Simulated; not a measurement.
## Dielectric function and optical constants of LiCl

Wanted: where LiCl starts to absorb, how strongly, and its refractive index. The cell comes from an older database entry, whose edges can differ from later determinations, mostly by under a per cent.

Method: DFT, PBE, plane-wave PAW, default files, scalar-relativistic, independent-particle optical response without local fields.

The database entry behind the starting cell differs from later determinations by our own check (0.1 to 0.3 % short, probably kX units), so it need not match the best structure at ambient conditions.

## (1) The structure

Symmetry: Fm-3m, No. 225, cubic system. The conventional cell has a = 5.130 Å, b = 5.130 Å, c = 5.130 Å, α = 90.00°, β = 90.00°, γ = 90.00°. Cl has 6 Li at 2.56 Å nearest. Nearest to Li lie 6 Cl at 2.56 Å. Farther neighbours and most contacts between anions are not listed.

## (2) Ground state and bands

First the ground state: is it a metal or has it a gap?

This step: DFT, PBE, plane-wave PAW, default files, scalar-relativistic, ground state.

File input.yaml:

```yaml
crystal:
  lattice:
    - [0.0, 2.56477, 2.56477]
    - [2.56477, 0.0, 2.56477]
    - [2.56477, 2.56477, 0.0]
  atoms:
    - { symbol: Cl, position: [0.5, 0.5, 0.5] }
    - { symbol: Li, position: [0.0, 0.0, 0.0] }
kpoints:
  mp_grid: { grid: [8, 8, 8] }
  band_path:
    path:
      - [[0.0, 0.0, 0.0], [0.5, 0.0, 0.5], [0.5, 0.25, 0.75], [0.375, 0.375, 0.75], [0.0, 0.0, 0.0], [0.5, 0.5, 0.5], [0.625, 0.25, 0.625], [0.5, 0.25, 0.75], [0.5, 0.5, 0.5], [0.375, 0.375, 0.75]]
      - [[0.625, 0.25, 0.625], [0.5, 0.0, 0.5]]
    npoints: 6
scf:
  occupations: { method: fermi_dirac, width: 0.05 }
  n_extra_bands: 6
hamiltonian:
  xc: pbe
  pseudopotentials: { kind: paw }
output:
  forces: true
  stress: true
  populations: true
  write_bands: true
  write_density: true
  write_potential: true
  elf: true
  volumetric_format: npy
```

Run with:

```sh
$ dft run input.yaml --threads 4 --pin off --max-ram 8192MiB --backend cpu --events-out ev --progress --plain --runs-dir out
```

Numbers of over 12 decimals in the logs are rounded to 6 here.

Output:

```text
scf.n_extra_bands = 6 over 5 filled bands (N_el = 10.0): the run solves 11 bands
Engine: dft, x86_64-unknown-linux-gnu
Pseudopotentials: kind: paw
Pseudopotential: Cl, paw, valence charge 7, recommended cutoff 420 eV (normal), Cl.paw
Pseudopotential: Li, paw, valence charge 3, recommended cutoff 420 eV (normal), Li.paw
Functional definition: PBE
  parameter kappa = 0.804
  parameter beta = 0.066725
  exchange = pbe_x(kappa = kappa, mu = beta*pi^2/3)
  correlation = pbe_c(beta = beta)
Crystal: 2 atoms, lattice volume = 33.742 Å³
Basis set: ecut = 420 eV, 645 PW (Γ), exchange–correlation on 50×50×50 points (8 copies of the dense FFT grid, shifted against one another)
Bands: 11, of which v1, the nominal top of the filled ones, is band 5 counted from 1 (4 counted from 0)
Symmetry: 48 space group operations
Space group: Fm-3m (ITA 225), of the structure as read, at distance tolerance 3.2e-5 Å
k-points: 29 of 512
Non-local potential: Cl, projectors of the file, l = 0: 2, l = 1: 2, l = 2: 2
Non-local potential: Li, projectors of the file, l = 0: 3, l = 1: 2, l = 2: 1
PAW form: soft (Blöchl's): semilocal exchange-correlation on the pseudo side does not see the compensation charge
PAW one-centre angular grid: Cl, 110 points (default); XC on 64 Gauss nodes
PAW one-centre angular grid: Li, 110 points (default); XC on 64 Gauss nodes
Initial density: superposition of atomic densities (neutral atoms: chi_scale 0, normalization atom), corrected by the library's trained network
Initial wavefunctions: pseudopotential atomic-orbital guess
Functional: x = pbe(κ = 0.804, μ = 0.219515), c = pbe(β = 0.066725)
SCF iter   1: F=—  HF=-1287.833482 eV  |F-HF|=—  |Δ(HF+E_count)|=         —  Δρ=2.65e-4  dr2=2.41e-5  ethr=1.77e-3  ⟨swp⟩=6.7  Hψ=2146  notcnv=0  defer=1
preconditioner: auto → none  [insulator: Δε(μ)=6.333 eV  Ē_g=15.873 eV  σ=0.050 eV  W_gap=1.00  n_scr=8 (ndim 8)  ℏωp=18.1 eV  f_vac=0.000  D(μ)=0.00/eV (n_scr^D=0)  ε∞_Penn≈2.3]
SCF iter   2: F=—  HF=-1287.833413 eV  |F-HF|=—  |Δ(HF+E_count)|=   6.86e-5  Δρ=2.68e-4  dr2=3.69e-5  ethr=2.41e-7  ⟨swp⟩=2.7  Hψ=727  notcnv=0  defer=9
SCF iter   3: F=—  HF=-1287.833396 eV  |F-HF|=—  |Δ(HF+E_count)|=   1.72e-5  Δρ=1.26e-4  dr2=7.56e-6  ethr=2.41e-7  ⟨swp⟩=2.2  Hψ=373  notcnv=0  defer=9
SCF iter   4: F=—  HF=-1287.833390 eV  |F-HF|=—  |Δ(HF+E_count)|=   5.74e-6  Δρ=6.21e-5  dr2=1.81e-6  ethr=7.56e-8  ⟨swp⟩=2.0  Hψ=389  notcnv=0  defer=9
SCF iter   5: F=—  HF=-1287.833390 eV  |F-HF|=—  |Δ(HF+E_count)|=   5.64e-7  Δρ=2.41e-5  dr2=2.83e-7  ethr=1.81e-8  ⟨swp⟩=1.8  Hψ=340  notcnv=0  defer=9
SCF iter   6: F=-1287.833389 eV  HF=-1287.833389 eV  |F-HF|=1.39e-8  |Δ(HF+E_count)|=   9.29e-8  Δρ=6.19e-6  dr2=1.95e-8  ethr=1.00e-9  ⟨swp⟩=10.6  Hψ=1737  notcnv=0
SCF 1 converged in 6 iterations: F = -1287.833389 eV  dr2 = 1.95e-8
  greatest PAW one-centre occupation: 1.000 electrons in one spin orbital (limit 2), on the Li atom at site 1 (counted from 0), in its partial waves of l = 0
NSCF: frozen V_eff on 62 k-points
SCF converged after 6 iterations
Free energy (F): -1287.833389 eV
Harris-Foulkes:  -1287.833389 eV  (|F-HF|=1.39e-8)
Internal energy: -1287.833389 eV  (E = F + TS)
E sigma→0 (E₀):  -1287.833389 eV
Fermi energy:    4.948825 eV
--- Per-component energies (eV) ---
  E_band       = -103.241730
  E_kinetic    = 183.764939
  E_local      = -324.949898  (includes V_loc(G=0)·N_el)
  E_nonlocal   = -4.737385
  E_hartree    = 94.682378
  E_xc         = -118.676421
  E_vxc        = -136.936486  (∫ρ·V_xc dr)
  E_paw        = -680.427885  (= ΣΔE_a)
  E_vpaw       = -9.745860  (= ΣTr[D̂ρ^β])
  E_aug_tail   = 0.000088  (compensation charges beyond the density's cutoff)
  E_ewald      = -437.489205
  E_smearing   = -0.000000  (= −TS)
  E_closure    = 0.000000  (closes the sum)
  Σ components = -1287.833389   (vs F -1287.833389, Δ=0.00e0)
--- Forces (eV/Å), atoms counted from 1 ---
  atom   1  Cl     0.00000000     0.00000000    -0.00000000
  atom   2  Li    -0.00000000     0.00000000    -0.00000000
  max |Σ_I F_I| component: 7.65e-30 eV/Å
--- Stress (GPa, compression-positive) ---
        0.397474       0.000000      -0.000000
       -0.000000       0.397474      -0.000000
       -0.000000      -0.000000       0.397474
  P = ⅓ Tr σ = 0.3975 GPa (3.975 kbar)
--- Band table (eV; the first three rows and the last of 29) ---
  k-point 0: bands = [... 1 lower, -11.6927, 1.7046, 1.7046, 1.7046, 8.0329, 13.4957, 13.4957, 13.4957, ... 2 higher]
  k-point 1: bands = [... 1 lower, -11.6171, 1.1783, 1.6636, 1.6636, 8.4949, 12.7624, 13.4206, 13.4206, ... 2 higher]
  k-point 2: bands = [... 1 lower, -11.4247, 0.1243, 1.5699, 1.5699, 8.9177, 12.3153, 12.3153, 12.6313, ... 2 higher]
  k-point 28: bands = [... 1 lower, -10.8878, -0.4131, -0.4131, 0.6445, 11.1868, 11.8063, 12.0905, 12.0905, ... 2 higher]
--- Löwdin populations: 2 sites ---
  site symbol       q [e]
     0     Cl      7.6234
     1     Li      2.3165
  spilling = 0.006011 (of n_electrons = 10.000000)
```

Run time: 0.45 s. Hardware: 4 threads of Intel Xeon Platinum 8488C (Sapphire Rapids), shared host; peak memory 0.32 GiB.

Numbers from this step:

```
free energy                  : -1287.8334 eV
Fermi energy                 : 4.949 eV
gap by band count            : 6.328 eV
electrons                    : 10
symmetry operations          : 48
pressure                     : 0.3975 GPa
gap on the k-mesh            : 6.328 eV
volume                       : 33.74 Å³
gap on the path              : 6.325 eV
least direct gap on the path : 6.328 eV
```

There is a gap, 6.33 eV on the path, so no carriers' term is needed. The cell is left with a pressure of 0.4 GPa, as it stands unrelaxed at this level.

Electronic bands along the path, in eV, zero at the Fermi level; v1 is the highest filled band, c1 the lowest empty one:

```tsv
point	v3	v2	v1	c1	c2	c3	c4
Γ	-3.24	-3.24	-3.24	3.08	8.55	8.55	8.55
halfway	-4.75	-3.83	-3.83	5.29	6.24	6.45	9.21
X	-6.13	-4.34	-4.34	4.58	5.00	9.20	10.88
halfway	-5.93	-4.68	-4.32	5.07	5.66	8.57	8.86
W	-5.36	-5.36	-4.30	6.24	6.86	7.14	7.14
halfway	-5.63	-5.09	-4.20	5.34	6.69	7.73	7.86
K	-5.72	-5.02	-4.07	4.80	6.63	8.17	8.44
halfway	-4.96	-4.11	-3.34	4.70	6.80	7.05	7.56
Γ	-3.24	-3.24	-3.24	3.08	8.55	8.55	8.55
halfway	-4.82	-3.38	-3.38	3.97	7.37	7.37	7.68
L	-6.06	-3.50	-3.50	3.50	6.19	6.19	9.73
halfway	-5.85	-4.37	-3.72	4.56	6.20	6.96	8.71
U	-5.72	-5.02	-4.07	4.80	6.63	8.17	8.44
halfway	-5.63	-5.09	-4.20	5.34	6.69	7.73	7.86
W	-5.36	-5.36	-4.30	6.24	6.86	7.14	7.14
halfway	-5.79	-4.55	-3.82	4.95	6.02	7.24	8.46
L	-6.06	-3.50	-3.50	3.50	6.19	6.19	9.73
halfway	-5.85	-4.37	-3.72	4.56	6.20	6.96	8.71
K	-5.72	-5.02	-4.07	4.80	6.63	8.17	8.44
jump to U	-5.72	-5.02	-4.07	4.80	6.63	8.17	8.44
halfway	-6.03	-4.57	-4.27	4.70	5.44	8.88	9.84
X	-6.13	-4.34	-4.34	4.58	5.00	9.20	10.88
```

The electronic bands as a text plot (rows in eV, shown from -6.1 to 9.1 only):

```
    8.8 |++++   +  +            ++++        +        ++    +  ++
    8.1 | +         +  +++     +++ +++ +     ++++   +       +++
    7.5 |  ++ ++     +++  +++++     +++      +   + +++      +
    6.9 |  ++        +++++ +++++       +   ++++++++   +   ++++
    6.2 |    +      + +                 +++++     ++++++++++  +
    5.6 |    +++   +++ +                         +  +          +
    5.0 |     ++++++    +++++++              ++++    +      +++++
    4.3 |  ++    ++            +           ++         +   ++    +
    3.7 | +                     ++  +++++++            +++
    3.1 |+                        ++
    2.4 |
    1.8 |
    1.2 |
    0.5 |
   -0.1 |
   -0.7 |
   -1.4 |
   -2.0 |
   -2.6 |
   -3.3 |****              ****************            ***
   -3.9 |  *****       ****  ***    **    *******  ***** ******
   -4.5 |    *  *******    **  *      *     **   **  *     **  **
   -5.2 |     **    ***********        *      *******        **
   -5.8 |       ****** ***              **********  *************
         Γ       X    W  K        Γ      L     U  W     L   K|U X
```

ELF in the ac plane of the conventional cell at fractional y = 0.000, with atoms of Cl and Li within 0.2 Å of it. It is the smooth field of the valence electrons, not physical close to the nuclei.

Ten even steps from '0' (0.36 × 1e-1) to '9' (9.69 × 1e-1), each cell a mean:
```
94058865887117
20037888885001
11004788851001
76300355410157
88730000001588
78861045104888
47871299505885
58871179405886
88850012003788
88510011100478
54101577630035
00015888873000
51048887886104
95058854787129
```

Electrostatic potential energy in the ac plane of the conventional cell at fractional y = 0.000, with atoms of Cl and Li within 0.2 Å of it. With pseudopotentials it is smooth inside the atoms' cores, unlike the true potential.

Ten even steps from '0' (-48 eV) to '9' (7 eV), each cell a mean:
```
36898400279974
78999743689987
99999988999999
99999999999999
68999988999987
14899865799962
01699732589830
02799743689840
36899877899974
89999999999998
99999999999999
89999876899998
57999621489986
25898300169973
```

## (3) Spectrum

The spectrum is a sum over vertical transitions between filled and empty bands at the fixed density, so many empty bands are needed.

This step: DFT, PBE, plane-wave PAW, default files, scalar-relativistic, independent-particle optical response without local fields.

input.yaml, the sections that differ from step 2:

```yaml
kpoints:
  mp_grid: { grid: [8, 8, 8] }
scf:
  occupations: { method: fixed }
output:
  optics:
    e_range: [0, 20]
    de: 0.05
    sigma: 0.1
    nscf_kmesh: { grid: [10, 10, 10] }
    bands: { spectra_wanted_up_to: 20 }
# crystal, hamiltonian: as in step 2
```

Output:

```text
[...]
Crystal: 2 atoms, lattice volume = 33.742 Å³
Basis set: ecut = 420 eV, 645 PW (Γ)
Bands: 9, of which v1, the nominal top of the filled ones, is band 5 counted from 1 (4 counted from 0)
Symmetry: 48 space group operations
[...]
k-points: 29 of 512
[...]
SCF iter   1: F=—  HF=-1287.833517 eV  |F-HF|=—  |Δ(HF+E_count)|=         —  Δρ=2.06e-4  dr2=1.32e-5  ethr=1.77e-3  ⟨swp⟩=5.1  Hψ=1636  notcnv=0  defer=43
[...]
SCF iter   8: F=-1287.833437 eV  HF=-1287.833437 eV  |F-HF|=4.55e-13  |Δ(HF+E_count)|=  3.18e-12  Δρ=2.96e-8  dr2=4.13e-13  ethr=1.00e-12  ⟨swp⟩=3.0  Hψ=885  notcnv=0
SCF 1 converged in 8 iterations: F = -1287.833437 eV  dr2 = 4.13e-13
[...]
NSCF: frozen V_eff on 47 k-points
[...]
output.optics: what the bands over the 21 summed would add to eps1, eps2 and the energy-loss function is held between a lower and an upper bound (6 Lanczos steps). eps1, eps2 and their loss function (loss_summed_bands) are given on every row as the summed bands alone make them. Along an axis, on a row where the two bounds hold the loss function to about 1 % of the greater of itself and 0.5 % of |1/eps|, its cell (loss_completed) is given, with the completed eps1 and eps2 that it is formed of (a cell that is left empty reads nan in the table and null in the record). The two bounds hold it so along every axis on all 401 rows up to 20.000 eV. [rest of the remark cut]
SCF converged after 8 iterations
Free energy (F): -1287.833437 eV
[...]
Internal energy: -1287.833437 eV  (E = F + TS)
E sigma→0 (E₀):  -1287.833437 eV
Fermi energy:    1.704825 eV
[...]
--- Band table (eV; the first three rows and the last of 29) ---
[...]
```

The job ended after 2.5 s (4 threads; peak memory 0.6 GiB; 8.5 s of CPU time).

This step gave:

| Property | Result |
| --- | --- |
| electronic dielectric constant ε∞, mean over x, y and z (by symmetry where fewer were run) | 3.246 |
| absorption onset, first axis (α over 10⁴ cm⁻¹, or the direct gap if that lies higher) | 6.328 eV |
| main peak of Im epsilon, first axis | 9.874 eV |
| least direct gap on the mesh | 6.328 eV |
| bands summed | 21 |
| spectra valid up to | 28.80 eV |
| program's estimate of the k-sum error in Im epsilon | 0.07 % |
| electrons in the f-sum | 7.286 |

The Im ε, any direction has structure finer than the step of the table below, so its rows give means over 0.5 eV, whole bins alone (the curve runs from 0 to 20 eV). Peaks (eV: height): 9.05: 7.93, 9.85: 8.38.

The Im ε, any direction by photon energy; means over each step:

```tsv
photon energy (eV)	Im ε, any direction
5.5	0
6.0	0.00144
6.5	0.317
7.0	1.55
7.5	4.28
8.0	4.16
8.5	4.62
9.0	6.80
9.5	4.58
10.0	7.85
10.5	7.01
11.0	5.30
11.5	4.90
12.0	4.18
12.5	2.59
13.0	2.13
13.5	1.21
14.0	0.950
14.5	0.759
15.0	0.702
15.5	0.738
16.0	0.715
16.5	0.747
17.0	0.787
17.5	0.741
18.0	0.649
18.5	0.554
19.0	0.628
19.5	0.780
```

The Re ε, any direction by photon energy:

```tsv
photon energy (eV)	Re ε, any direction
0.0	3.25
0.5	3.25
1.0	3.27
1.5	3.30
2.0	3.35
2.5	3.41
3.0	3.49
3.5	3.59
4.0	3.73
4.5	3.90
5.0	4.14
5.5	4.47
6.0	4.99
6.5	5.95
7.0	7.67
7.5	6.11
8.0	5.12
8.5	5.34
9.0	4.32
9.5	3.25
10.0	1.95
10.5	0.330
11.0	-1.75
11.5	-0.773
12.0	-2.53
12.5	-2.18
13.0	-2.15
13.5	-1.60
14.0	-1.15
14.5	-0.775
15.0	-0.449
15.5	-0.245
16.0	-0.180
16.5	0.0132
17.0	-0.0639
17.5	-0.0511
18.0	-0.0220
18.5	0.0369
19.0	0.265
19.5	-0.0818
20.0	0.0469
```

The reflectivity at normal incidence, any direction has structure finer than the step of the table below, so its rows give means over 1 eV, whole bins alone (the curve runs from 0 to 20 eV). Peaks (eV: height): 9.1: 32.6, 10.8: 42.3, 12.2: 49.5, 13.3: 56.5, 19.6: 20.8.

The reflectivity at normal incidence, any direction by photon energy; means over each step:

```tsv
photon energy (eV)	reflectivity at normal incidence, any direction (%)
1	8.30
2	8.60
3	9.17
4	10.1
5	11.7
6	14.8
7	21.9
8	22.6
9	26.8
10	31.4
11	37.1
12	44.3
13	50.3
14	50.0
15	35.7
16	23.1
17	18.4
18	19.0
19	12.9
```

The refractive index n and extinction k by photon energy:

```tsv
photon energy (eV)	n	k
0	1.80	0
1	1.81	0
2	1.83	0
3	1.87	0
4	1.93	0
5	2.03	0
6	2.23	0
7	2.78	0.223
8	2.42	0.853
9	2.58	1.53
10	2.25	1.77
11	1.33	1.87
12	1.10	1.94
13	0.718	1.63
14	0.410	1.15
15	0.437	0.800
16	0.520	0.671
17	0.599	0.650
18	0.559	0.578
19	0.687	0.455
20	0.558	0.514
```

(Continued in part 2 of 2.)

[Logs are printed without paths, hosts, clocks, repeated set-up lines and the standing remarks that a program may print on its own settings, such as how far it seeks lower states.]

[Hosts, paths, dates, database ids (printed as entryN), source tags and the programs' standing remarks are cut or masked in the printed files.]
